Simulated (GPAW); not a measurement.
Consider BaF2 (Frankdicksonite, Fm-3m).

```xyz
3
Lattice="0.0000 3.1000 3.1000 3.1000 0.0000 3.1000 3.1000 3.1000 0.0000" Properties=species:S:1:pos:R:3 pbc="T T T"
Ba    0.0000    0.0000    0.0000
F     4.6501    4.6501    4.6501
F     1.5500    1.5500    1.5500
```

Absorber: atom 2, with 4 Ba at 2.68 Å (tetrahedral, site symmetry -43m). Method: GPAW, LDA, full core hole (charged cell), 12-atom cell with 6.2 Å between holes, 4×4×4 k points, dipole transitions, Gaussian full width 0.9 eV up to 4 eV, rising linearly to 3.5 eV at 25 eV.

Question: Predict the near-edge structure at the F K edge.

Main maxima up to 24 eV above the zero (height): 1.3 eV (1.84), 4.7 eV (2.77), 7.7 eV (1.06), 10.5 eV (0.81) and 18.2 eV (1.24). A K edge sees empty p states on the absorber. The total-energy difference plus the lowest empty eigenvalue puts the zero at 690.04 eV. One term is added: -9.89 eV, since the hole is spin-paired here and a spin-polarised one costs that much less in the free atom (computed apart). The photon energy is then 680.15 eV. The functional and the charged cell's background leave an error in such absolute values: in the free atom LDA prices this hole 4.7 eV below PBE (computed apart), and PBE is itself good to a few eV.

The F K spectrum (energy from the lowest empty level; intensity scaled to a mean of 1 over the first 20 eV):

| E (eV) | intensity |
| --- | --- |
| -2.0 | 0.00 |
| -1.4 | 0.00 |
| -0.8 | 0.00 |
| -0.2 | 0.02 |
| 0.4 | 0.36 |
| 1.0 | 1.61 |
| 1.6 | 1.48 |
| 2.2 | 0.64 |
| 2.8 | 1.10 |
| 3.4 | 1.37 |
| 4.0 | 1.60 |
| 4.6 | 2.68 |
| 5.2 | 1.75 |
| 5.8 | 0.46 |
| 6.4 | 0.40 |
| 7.0 | 0.73 |
| 7.6 | 1.05 |
| 8.2 | 0.88 |
| 8.8 | 0.59 |
| 9.4 | 0.59 |
| 10.0 | 0.76 |
| 10.6 | 0.80 |
| 11.2 | 0.72 |
| 11.8 | 0.65 |
| 12.4 | 0.63 |
| 13.0 | 0.69 |
| 13.6 | 0.83 |
| 14.2 | 0.97 |
| 14.8 | 1.04 |
| 15.4 | 1.04 |
| 16.0 | 1.01 |
| 16.6 | 1.02 |
| 17.2 | 1.11 |
| 17.8 | 1.22 |
| 18.4 | 1.24 |
| 19.0 | 1.13 |
| 19.6 | 0.95 |
| 20.2 | 0.77 |
| 20.8 | 0.64 |
| 21.4 | 0.59 |
| 22.0 | 0.63 |
| 22.6 | 0.72 |
| 23.2 | 0.86 |
| 23.8 | 1.00 |
| 24.4 | 1.11 |
| 25.0 | 1.14 |
| 25.6 | 1.12 |
| 26.2 | 1.05 |
| 26.8 | 0.99 |
| 27.4 | 0.97 |
| 28.0 | 1.01 |
| 28.6 | 1.10 |
| 29.2 | 1.18 |
| 29.8 | 1.23 |
| 30.4 | 1.20 |
| 31.0 | 1.11 |

The holes are only 6.2 Å apart, so the shape is probably not converged with cell size; no larger cell was run here. The mesh is coarse (0.25 Å⁻¹ between points), so small maxima may be mesh ripples. Lifetime broadening is put in by hand, and intensities beyond about 20 eV depend on it and on the partial waves. The structure is a published determination, not relaxed.

Run times and hardware (GPAW, LDA, BaF2, cutoff 500 eV), all on 4 MPI ranks of Arm Neoverse V1, shared host:

| run | atoms | k-mesh | spectrum's k-mesh | empty bands | core hole | wall time |
| --- | --- | --- | --- | --- | --- | --- |
| SCF | 3 | 7×7×7 | – | – | – | 6.3 s |
| core-level spectrum | 12 | 3×3×3 | 4×4×4 | 144 | FCH | 92 s |

[Banner, clock and machine lines of the logs are left out without a mark of their own.]

[Logs are printed without paths, hosts, clocks, repeated set-up lines and the standing remarks that a program may print on its own settings, such as how far it seeks lower states.]

[Hosts, paths, dates, database ids (printed as entryN), source tags and the programs' standing remarks are cut or masked in the printed files.]

[Lists of maxima count a maximum above −3 eV only where it reaches 4 % of the highest in the window and stands out from its surroundings by 2 % of it (1.5 % where it reaches 55 %); shoulders and weaker maxima are passed over, and of the rest the first, up to two pre-edge ones and the few strongest are named.]

[This study's Quantum ESPRESSO runs used version 7.5.]
